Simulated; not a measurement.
# Br_F in YF3 (Pnma), charge 0

One charge state (0) of a substitutional impurity in YF3 (Pnma), run in a cell of 64 host atoms with 1 F taken out and 1 Br put in.

Main program and level: unnamed code; plane-wave PAW DFT, PBEsol; relaxation and single points of a defect supercell.

## Step 1: The starting structure

The cell holds 64 atoms: 16 Y, 47 F and 1 Br. Cell: a = 9.320 Å, b = 9.320 Å, c = 8.738 Å, α = 90.0°, β = 90.0°, γ = 85.6°. It derives from YF3 (space group Pnma). Nearest the centre at fractional (0.614, 0.449, 0.689): Br58 at 0.00 Å, Y36 at 2.28 Å, Y40 at 2.28 Å, Y37 at 2.30 Å, F47 at 2.50 Å, F42 at 2.56 Å, F22 at 2.57 Å, F28 at 2.58 Å.

As a file:

```xyz
64
Lattice="6.3310 6.8394 0.0000 -6.3310 6.8394 0.0000 0.0000 0.0000 8.7381" Properties=species:S:1:pos:R:3 pbc="T T T"
Y    -2.3368    5.1295    4.1010
Y     3.9943    5.1295    4.1010
Y    -0.8287    1.7098    1.9165
Y    -0.8287    8.5492    1.9165
Y     0.8287    5.1295    2.4525
Y     0.8287   11.9689    2.4525
Y    -3.9943    8.5492    0.2680
Y     2.3368    8.5492    0.2680
F     1.0450    2.9878    1.6515
F     1.0450    9.8272    1.6515
F     2.1205    3.8515    3.8360
F     2.1205   10.6909    3.8360
F    -2.1205    7.2712    0.5330
F     4.2105    7.2712    0.5330
F    -1.0450    6.4075    2.7175
F     5.2860    6.4075    2.7175
F    -3.0192    8.5492    2.5753
F     3.3118    8.5492    2.5753
F    -0.1463    5.1295    0.3908
F    -0.1463   11.9689    0.3908
F     0.1463    1.7098    3.9782
F     0.1463    8.5492    3.9782
F    -3.3118    5.1295    1.7937
F     3.0192    5.1295    1.7937
F    -5.2860    7.2712    1.6515
F     1.0450    7.2712    1.6515
F    -4.2105    6.4075    3.8360
F     2.1205    6.4075    3.8360
F    -2.1205    2.9878    0.5330
F    -2.1205    9.8272    0.5330
F    -1.0450    3.8515    2.7175
F    -1.0450   10.6909    2.7175
Y    -2.3368    5.1295    8.4700
Y     3.9943    5.1295    8.4700
Y    -0.8287    1.7098    6.2855
Y    -0.8287    8.5492    6.2855
Y     0.8287    5.1295    6.8216
Y     0.8287   11.9689    6.8216
Y    -3.9943    8.5492    4.6370
Y     2.3368    8.5492    4.6370
F     1.0450    2.9878    6.0206
F     1.0450    9.8272    6.0206
F     2.1205    3.8515    8.2051
F     2.1205   10.6909    8.2051
F    -2.1205    7.2712    4.9020
F     4.2105    7.2712    4.9020
F    -1.0450    6.4075    7.0865
F     5.2860    6.4075    7.0865
F    -3.0192    8.5492    6.9444
F     3.3118    8.5492    6.9444
F    -0.1463    5.1295    4.7598
F    -0.1463   11.9689    4.7598
F     0.1463    1.7098    8.3472
F     0.1463    8.5492    8.3472
F    -3.3118    5.1295    6.1627
F     3.0192    5.1295    6.1627
F    -5.2860    7.2712    6.0206
Br    1.0450    7.2712    6.0206
F    -4.2105    6.4075    8.2051
F     2.1205    6.4075    8.2051
F    -2.1205    2.9878    4.9020
F    -2.1205    9.8272    4.9020
F    -1.0450    3.8515    7.0865
F    -1.0450   10.6909    7.0865
```

The host's dielectric constants go in as inputs: (2.82, 2.74, 2.68) for the electrons alone, (10.04, 9.91, 15.72) with the ions, from a response run on this crystal (DFPT, PBEsol) at that run's own cell.

The cell's shortest repeat is 8.7 Å.

## Step 2: Geometry, PBEsol

Each atom starts 0.05 Å or so off its site in a random direction. Forces are taken at one point at (¼, ¼, ¼).

The input, q0.relax/input.yaml:

```yaml
crystal:
  lattice:
    - [6.33103595, 6.83936158, 0.0]
    - [-6.33103595, 6.83936158, 0.0]
    - [0.0, 0.0, 4.36903083]
  atoms:
    - { symbol: "Y", position: [0.19045052, 0.55954948, 0.93865484] }
    - { symbol: "Y", position: [0.69045052, 0.05954948, 0.93865484] }
    - { symbol: "Y", position: [0.05954948, 0.19045052, 0.43865484] }
    - { symbol: "Y", position: [0.55954948, 0.69045052, 0.43865484] }
    - { symbol: "Y", position: [0.44045052, 0.30954948, 0.56134516] }
    - { symbol: "Y", position: [0.94045052, 0.80954948, 0.56134516] }
    - { symbol: "Y", position: [0.30954948, 0.94045052, 0.06134516] }
    - { symbol: "Y", position: [0.80954948, 0.44045052, 0.06134516] }
    - { symbol: F, position: [0.30095837, 0.13589913, 0.3780092] }
    - { symbol: F, position: [0.80095837, 0.63589913, 0.3780092] }
    - { symbol: F, position: [0.44904163, 0.11410087, 0.8780092] }
    - { symbol: F, position: [0.94904163, 0.61410087, 0.8780092] }
    - { symbol: F, position: [0.36410087, 0.69904163, 0.1219908] }
    - { symbol: F, position: [0.86410087, 0.19904163, 0.1219908] }
    - { symbol: F, position: [0.38589913, 0.55095837, 0.6219908] }
    - { symbol: F, position: [0.88589913, 0.05095837, 0.6219908] }
    - { symbol: F, position: [0.38655222, 0.86344778, 0.58945129] }
    - { symbol: F, position: [0.88655222, 0.36344778, 0.58945129] }
    - { symbol: F, position: [0.36344778, 0.38655222, 0.08945129] }
    - { symbol: F, position: [0.86344778, 0.88655222, 0.08945129] }
    - { symbol: F, position: [0.13655222, 0.11344778, 0.91054871] }
    - { symbol: F, position: [0.63655222, 0.61344778, 0.91054871] }
    - { symbol: F, position: [0.11344778, 0.63655222, 0.41054871] }
    - { symbol: F, position: [0.61344778, 0.13655222, 0.41054871] }
    - { symbol: F, position: [0.11410087, 0.94904163, 0.3780092] }
    - { symbol: F, position: [0.61410087, 0.44904163, 0.3780092] }
    - { symbol: F, position: [0.13589913, 0.80095837, 0.8780092] }
    - { symbol: F, position: [0.63589913, 0.30095837, 0.8780092] }
    - { symbol: F, position: [0.05095837, 0.38589913, 0.1219908] }
    - { symbol: F, position: [0.55095837, 0.88589913, 0.1219908] }
    - { symbol: F, position: [0.19904163, 0.36410087, 0.6219908] }
    - { symbol: F, position: [0.69904163, 0.86410087, 0.6219908] }
  supercell: [1, 1, 2]
  defects: [{ substitution: { at: 57, symbol: Br } }]
basis:
  ecutwfc: 420
  xc_grid: 2
hamiltonian:
  xc: pbesol
kpoints:
  mp_grid: { grid: [1, 1, 1], shift: [0.25, 0.25, 0.25] }
scf:
  occupations: { method: fixed }
  max_iter: 80
output:
  forces: true
  charged_corrections: { epsilon: [2.82, 2.74, 2.68], static_epsilon: [10.04, 9.91, 15.72] }
relax:
  f_tol: 0.02
  max_steps: 80
  random_displacement: { amplitude: 0.05, seed: 3916 }
checkpoint:
  write: "../q0.relax.run"
  compress: false
  write_wavefunctions: true
  write_every: 100000
```

The run is started by

```sh
$ dft run input.yaml --threads 4 --pin off --max-ram 7536MiB --backend cpu --events-out ev --progress --plain --runs-dir out
```

Numbers of over 12 decimals in the logs are rounded to 6 here.

What it wrote:

```text
[... repeated set-up lines and file paths are left out, and long positions are rounded to six places ...]
Engine: dft, aarch64-unknown-linux-gnu
Pseudopotentials: kind: paw
Pseudopotential: Y, paw, valence charge 11, recommended cutoff 420 eV (normal), Y.paw
Pseudopotential: F, paw, valence charge 7, recommended cutoff 420 eV (normal), F.paw
Pseudopotential: Br, paw, valence charge 7, recommended cutoff 420 eV (normal), Br.paw
Functional definition: PBEsol
  exchange = pbesol_x
  correlation = pbesol_c
Crystal: 64 atoms, lattice volume = 756.720 Å³
Basis set: ecut = 420 eV, 14795 PW (Γ), exchange–correlation on 128×128×120 points (8 copies of the dense FFT grid, shifted against one another)
Bands: 320, of which v1, the nominal top of the filled ones, is band 256 counted from 1 (255 counted from 0)
Symmetry: 1 space group operations
k-points: 1
Non-local potential: Y, projectors of the file, l = 0: 3, l = 1: 2, l = 2: 2, l = 3: 1
Non-local potential: F, projectors of the file, l = 0: 2, l = 1: 2, l = 2: 1
Non-local potential: Br, projectors of the file, l = 0: 2, l = 1: 2, l = 2: 2
PAW form: soft (Blöchl's): semilocal exchange-correlation on the pseudo side does not see the compensation charge
PAW frozen core: Y, regenerated for the run's functional, and the local potential with it (the file was generated under x = pbe(κ = 0.804, μ = 0.219515), c = pbe(β = 0.066725))
PAW frozen core: F, regenerated for the run's functional, and the local potential with it (the file was generated under x = pbe(κ = 0.804, μ = 0.219515), c = pbe(β = 0.066725))
PAW frozen core: Br, regenerated for the run's functional, and the local potential with it (the file was generated under x = pbe(κ = 0.804, μ = 0.219515), c = pbe(β = 0.066725))
PAW one-centre angular grid: Y, 590 points (default); XC on 64 Gauss nodes
PAW one-centre angular grid: F, 110 points (default); XC on 64 Gauss nodes
PAW one-centre angular grid: Br, 110 points (default); XC on 64 Gauss nodes
Initial density: superposition of atomic densities (neutral atoms: chi_scale 0, normalization atom), corrected by the library's trained network
Initial wavefunctions: pseudopotential atomic-orbital guess
Functional: x = pbesol(κ = 0.804, μ = 0.123457), c = pbesol(β = 0.046)
SCF iter   1: F=—  HF=-101203.232772 eV  |F-HF|=—  |Δ(HF+E_count)|=         —  Δρ=1.72e-2  dr2=1.41e0  ethr=1.77e-3  ⟨swp⟩=5.0  Hψ=887  notcnv=0  defer=61
preconditioner: auto → Resta (q_TF=auto, 2.556 Å⁻¹)  ε∞=3.9  [insulator: Δε(μ)=6.268 eV  Ē_g=17.486 eV  n_scr=218 (ndim 8)  ℏωp=29.6 eV  f_vac=0.030  ε∞_Penn≈3.9]
SCF iter   2: F=—  HF=-101202.851290 eV  |F-HF|=—  |Δ(HF+E_count)|=   3.81e-1  Δρ=2.89e-3  dr2=2.18e-2  ethr=2.76e-4  ⟨swp⟩=2.0  Hψ=488  notcnv=0  defer=62
SCF iter   3: F=—  HF=-101202.854599 eV  |F-HF|=—  |Δ(HF+E_count)|=   3.31e-3  Δρ=1.29e-3  dr2=6.53e-3  ethr=4.26e-6  ⟨swp⟩=2.0  Hψ=455  notcnv=0  defer=62
SCF iter   4: F=—  HF=-101202.858562 eV  |F-HF|=—  |Δ(HF+E_count)|=   3.96e-3  Δρ=2.79e-4  dr2=3.71e-4  ethr=1.28e-6  ⟨swp⟩=2.0  Hψ=407  notcnv=0  defer=62
SCF iter   5: F=—  HF=-101202.858627 eV  |F-HF|=—  |Δ(HF+E_count)|=   6.45e-5  Δρ=8.77e-5  dr2=3.92e-5  ethr=7.25e-8  ⟨swp⟩=2.0  Hψ=500  notcnv=0  defer=62
SCF iter   6: F=-101202.858643 eV  HF=-101202.858641 eV  |F-HF|=2.23e-6  |Δ(HF+E_count)|=   1.37e-5  Δρ=2.54e-5  dr2=4.04e-6  ethr=1.95e-9  ⟨swp⟩=5.0  Hψ=1031  notcnv=0
SCF 1 converged in 6 iterations: F = -101202.858643 eV  dr2 = 4.04e-6
  greatest PAW one-centre occupation: 0.993 electrons in one spin orbital (limit 2), on the Y atom at site 35 (counted from 0), in its partial waves of l = 0
relax step   1: F+E_penalty+E_count = -101202.85864296 eV  Δ(F+E_penalty+E_count) = +0.000e0 eV  max|allowed force component| = 8.326e0 eV/Å  Δτ_max = 0.0000 Å  (6 SCF iters, dr2 threshold 1.00e-5 eV, accepted)
[... the SCF cycles and remarks between the steps are left out from here to the last step ...]
relax step   2: F+E_penalty+E_count = -101205.98023718 eV  Δ(F+E_penalty+E_count) = -3.122e0 eV  max|allowed force component| = 1.613e0 eV/Å  Δτ_max = 0.1948 Å  (6 SCF iters, dr2 threshold 1.00e-4 eV, accepted)
relax step   3: F+E_penalty+E_count = -101207.04114082 eV  Δ(F+E_penalty+E_count) = -1.061e0 eV  max|allowed force component| = 1.092e0 eV/Å  Δτ_max = 0.2000 Å  (6 SCF iters, dr2 threshold 1.00e-4 eV, accepted)
relax step   4: F+E_penalty+E_count = -101207.34436693 eV  Δ(F+E_penalty+E_count) = -3.032e-1 eV  max|allowed force component| = 3.032e-1 eV/Å  Δτ_max = 0.2000 Å  (5 SCF iters, dr2 threshold 7.45e-5 eV, accepted)
relax step   5: F+E_penalty+E_count = -101207.39270089 eV  Δ(F+E_penalty+E_count) = -4.833e-2 eV  max|allowed force component| = 1.846e-1 eV/Å  Δτ_max = 0.1726 Å  (7 SCF iters, dr2 threshold 7.09e-6 eV, accepted)
relax step   6: F+E_penalty+E_count = -101207.39960894 eV  Δ(F+E_penalty+E_count) = -6.908e-3 eV  max|allowed force component| = 5.983e-2 eV/Å  Δτ_max = 0.0273 Å  (5 SCF iters, dr2 threshold 2.63e-6 eV, accepted)
SCF iter   1: F=—  HF=-101207.399441 eV  |F-HF|=—  |Δ(HF+E_count)|=         —  Δρ=3.87e-4  dr2=8.57e-4  ethr=1.36e-6  ⟨swp⟩=5.0  Hψ=678  notcnv=0  defer=62
SCF iter   2: F=—  HF=-101207.399199 eV  |F-HF|=—  |Δ(HF+E_count)|=   2.42e-4  Δρ=1.80e-4  dr2=1.80e-4  ethr=1.67e-7  ⟨swp⟩=2.0  Hψ=535  notcnv=0  defer=62
SCF iter   3: F=—  HF=-101207.399149 eV  |F-HF|=—  |Δ(HF+E_count)|=   5.01e-5  Δρ=4.60e-5  dr2=1.03e-5  ethr=3.51e-8  ⟨swp⟩=2.0  Hψ=500  notcnv=0  defer=60
SCF iter   4: F=—  HF=-101207.400522 eV  |F-HF|=—  |Δ(HF+E_count)|=   1.37e-3  Δρ=1.82e-5  dr2=1.85e-6  ethr=2.02e-9  ⟨swp⟩=2.0  Hψ=513  notcnv=0  defer=60
SCF iter   5: F=—  HF=-101207.400522 eV  |F-HF|=—  |Δ(HF+E_count)|=   2.52e-7  Δρ=4.01e-6  dr2=1.47e-7  ethr=3.62e-10  ⟨swp⟩=2.0  Hψ=406  notcnv=0  defer=60
SCF iter   6: F=-101207.400522 eV  HF=-101207.400522 eV  |F-HF|=1.93e-8  |Δ(HF+E_count)|=   1.36e-8  Δρ=2.40e-6  dr2=2.71e-8  ethr=1.95e-11  ⟨swp⟩=4.0  Hψ=980  notcnv=0
SCF 7 converged in 6 iterations: F = -101207.400522 eV  dr2 = 2.71e-8
relax step   7: F+E_penalty+E_count = -101207.40052159 eV  Δ(F+E_penalty+E_count) = -9.127e-4 eV  max|allowed force component| = 5.437e-3 eV/Å  Δτ_max = 0.0071 Å  (6 SCF iters, accepted)
NSCF: frozen V_eff on 1 k-points
the band table was solved once a step of the walk had ended and its energy, with any forces and stress, was formed, with the checks that follow a solve (1349 applications of the Hamiltonian). They found nothing against the state; [...]
SCF converged after 6 iterations
Free energy (F): -101207.400522 eV
Harris-Foulkes:  -101207.400522 eV  (|F-HF|=1.93e-8)
Internal energy: -101207.400522 eV  (E = F + TS)
E sigma→0 (E₀):  -101207.400522 eV
Fermi energy:    7.218890 eV
--- Per-component energies (eV) ---
  E_band       = -2407.771647
  E_kinetic    = 14752.728031
  E_local      = -32414.494975  (includes V_loc(G=0)·N_el)
  E_nonlocal   = 4356.718048
  E_hartree    = 11487.227806
  E_xc         = -6743.680118
  E_vxc        = -8093.295193  (∫ρ·V_xc dr)
  E_paw        = -55684.382126  (= ΣΔE_a)
  E_vpaw       = -3983.974447  (= ΣTr[D̂ρ^β])
  E_aug_tail   = 0.096172  (compensation charges beyond the density's cutoff)
  E_ewald      = -36966.080797
  E_core_change = 4.467439  (= ΣΔE_core)
  E_smearing   = -0.000000  (= −TS)
  E_closure    = 0.000000  (closes the sum)
  Σ components = -101207.400522   (vs F -101207.400522, Δ=0.00e0)
--- Forces (eV/Å), atoms counted from 1 ---
  atom   1  Y      0.00083011    -0.00149752    -0.00216714
  atom   2  Y      0.00296420     0.00095236    -0.00155651
  [... 19 atoms left out ...]
  atom  22  F     -0.00360025    -0.00016599    -0.00036976
  [... 5 atoms left out ...]
  atom  28  F      0.00034785     0.00059182     0.00190869
  [... 7 atoms left out ...]
  atom  36  Y      0.00321162    -0.00256013     0.00016879
  atom  37  Y     -0.00015511    -0.00431411     0.00027083
  [... 2 atoms left out ...]
  atom  40  Y     -0.00092872     0.00271749    -0.00009666
  [... 1 atom left out ...]
  atom  42  F      0.00028439    -0.00146051    -0.00005602
  [... 4 atoms left out ...]
  atom  47  F      0.00103288     0.00138582     0.00036542
  [... 3 atoms left out ...]
  atom  51  F      0.00073411     0.00182086     0.00036968
  [... 6 atoms left out ...]
  atom  58  Br    -0.00267221     0.00355598    -0.00004489
  [... 1 atom left out ...]
  atom  60  F      0.00002977    -0.00023519     0.00075352
  [... 4 atoms left out ...]
  max |Σ_I F_I| component: 2.24e-5 eV/Å
--- Band table (eV) ---
  k-point 0: bands = ["-32.7738", "-32.7665", "-32.7628", "-32.7452", [... 312 left out ...] "15.8392", "15.8653", "15.8973", "15.9245"]
--- Relaxed structure (7 steps of the walk, 7 accepted, 0 SCFs on fresh bases) ---
  F+E_penalty+E_count = -101207.40052159 eV   max|allowed force component| = 5.437e-3 eV/Å
  atoms:
    - { symbol: Y, position: [0.199351, 0.558944, 0.473598] }
    - { symbol: Y, position: [0.690375, 0.064046, 0.469580] }
    [... 19 atoms left out ...]
    - { symbol: F, position: [0.629898, 0.619644, 0.452364] }
    [... 5 atoms left out ...]
    - { symbol: F, position: [0.636783, 0.303743, 0.426725] }
    [... 7 atoms left out ...]
    - { symbol: Y, position: [0.557667, 0.703942, 0.724615] }
    - { symbol: Y, position: [0.418164, 0.295955, 0.798423] }
    [... 2 atoms left out ...]
    - { symbol: Y, position: [0.816759, 0.458544, 0.481597] }
    [... 1 atom left out ...]
    - { symbol: F, position: [0.804947, 0.651644, 0.669259] }
    [... 4 atoms left out ...]
    - { symbol: F, position: [0.383251, 0.549982, 0.813748] }
    [... 3 atoms left out ...]
    - { symbol: F, position: [0.363248, 0.385405, 0.553369] }
    [... 6 atoms left out ...]
    - { symbol: Br, position: [0.653235, 0.421970, 0.721550] }
    [... 1 atom left out ...]
    - { symbol: F, position: [0.615704, 0.286332, 0.977139] }
    [... 4 atoms left out ...]
```

The job ended after 77 s (4 threads of Arm Neoverse V2, shared host; peak memory 1.6 GiB; 4.8 min of CPU time).

The steps of the relaxation:

| step | energy less that of the first step (eV) | largest force component (eV/Å) |
| --- | --- | --- |
| 1 | 0.0000 | 8.3259 |
| 2 | -3.1216 | 1.6130 |
| 3 | -4.1825 | 1.0918 |
| 4 | -4.4857 | 0.3032 |
| 5 | -4.5341 | 0.1846 |
| 6 | -4.5410 | 0.0598 |
| 7 | -4.5419 | 0.0054 |

The atoms that moved most (Å, from the sites as typed, ahead of the random displacement):

| atom | dx | dy | dz | length |
| --- | --- | --- | --- | --- |
| Br58 | 0.420 | 0.081 | 0.284 | 0.513 |
| Y40 | -0.068 | 0.172 | -0.429 | 0.467 |
| F50 | 0.307 | 0.107 | 0.266 | 0.420 |
| F60 | -0.035 | -0.239 | 0.333 | 0.411 |
| Y37 | -0.054 | -0.247 | 0.155 | 0.296 |
| F42 | -0.074 | 0.134 | -0.173 | 0.231 |
| F18 | 0.048 | -0.042 | -0.175 | 0.186 |
| F54 | -0.086 | 0.104 | 0.118 | 0.179 |

The largest force component ends at 0.0054 eV/Å, within the tolerance of 0.02 eV/Å. The energy fell by 4.54 eV, counted from the randomly displaced start.

Neighbours of Br58 at the end:

| atom | distance (Å) |
| --- | --- |
| F60 | 2.603 |
| Y40 | 2.630 |
| Y37 | 2.651 |
| F50 | 2.676 |
| F42 | 2.694 |
| Y36 | 2.709 |
| F28 | 2.811 |
| F47 | 2.818 |
| F56 | 2.823 |

(Part 1 of 2 ends here.)

[Logs are printed without paths, hosts, clocks, repeated set-up lines and the standing remarks that a program may print on its own settings, such as how far it seeks lower states.]

[Hosts, paths, dates, database ids (printed as entryN), source tags and the programs' standing remarks are cut or masked in the printed files.]

[A defect's name tells the site on which it was built; relaxed atoms can leave that site.]

[For some hosts the program warned that the k-mesh of the response run may be too coarse for force constants and the static dielectric constant; such warnings are not shown here.]
